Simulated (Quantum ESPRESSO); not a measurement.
# GaP: pressure against volume, fitted and tested on a withheld row

System: GaP, 1 Ga and 1 P in the cell, space group F-43m. From the study “GaP (F-43m): the optical phonon under strain”.

Method: DFT PBE, scalar-relativistic, plane waves, GBRV ultrasoft pseudopotentials (Quantum ESPRESSO 7.5). Settings shared by all rows: cutoff 55 Ry, 8×8×8 k-mesh, fixed occupations, SCF threshold 1.00e-12 Ry.

Each row is one run; the cell is scaled evenly and the fractional positions agree within 0.0002.

Results; the value marked ? is withheld (times on 4 MPI ranks of Intel Xeon Platinum 8375C at 2.90GHz (Ice Lake), shared host):

| volume (Å³/atom) | pressure (GPa) | time |
| --- | --- | --- |
| 19.57 | 5.672 | 8.8 s |
| 20.194 | 2.689 | 8.3 s |
| 20.819 | ? | 8.2 s |
| 21.444 | -1.985 | 8.6 s |
| 22.068 | -3.796 | 9 s |

**Question.** Choose a law, fit it, and give the withheld pressure (volume = 20.819 Å³/atom).

**Law.** The bulk modulus is B = −dP/d ln V, and it changes with volume, so the pressure is fitted as a parabola in u = ln(V/20.819). In symbols, P = c0 + c1 u + c2 u², with pressure in GPa.

**Fit.** Least squares on 4 rows gives c0 = 0.15623, c1 = -78.0714 and c2 = 177.616.

| volume (Å³/atom) | u | computed | fit | computed − fit |
| --- | --- | --- | --- | --- |
| 19.57 | -0.061868 | 5.672 | 5.6662 | 0.0058 |
| 20.194 | -0.030481 | 2.689 | 2.7009 | -0.0119 |
| 21.444 | 0.029579 | -1.985 | -1.9976 | 0.0126 |
| 22.068 | 0.058263 | -3.796 | -3.7895 | -0.0065 |

At V = 20.819, where u = 0, the slope gives B = −dP/d ln V = 78.1 GPa. The fit crosses zero pressure at u = 0.00201, V = 20.86 Å³/atom.

**Prediction.** At volume = 20.819 Å³/atom, u = 0, so the law predicts 0.1562 GPa. The computed value is 0.159 GPa, 0.0028 above the prediction. The row lies between fitted rows, so this is an interpolation.

[Hosts, paths, dates, database ids (printed as entryN), source tags and the programs' standing remarks are cut or masked in the printed files.]
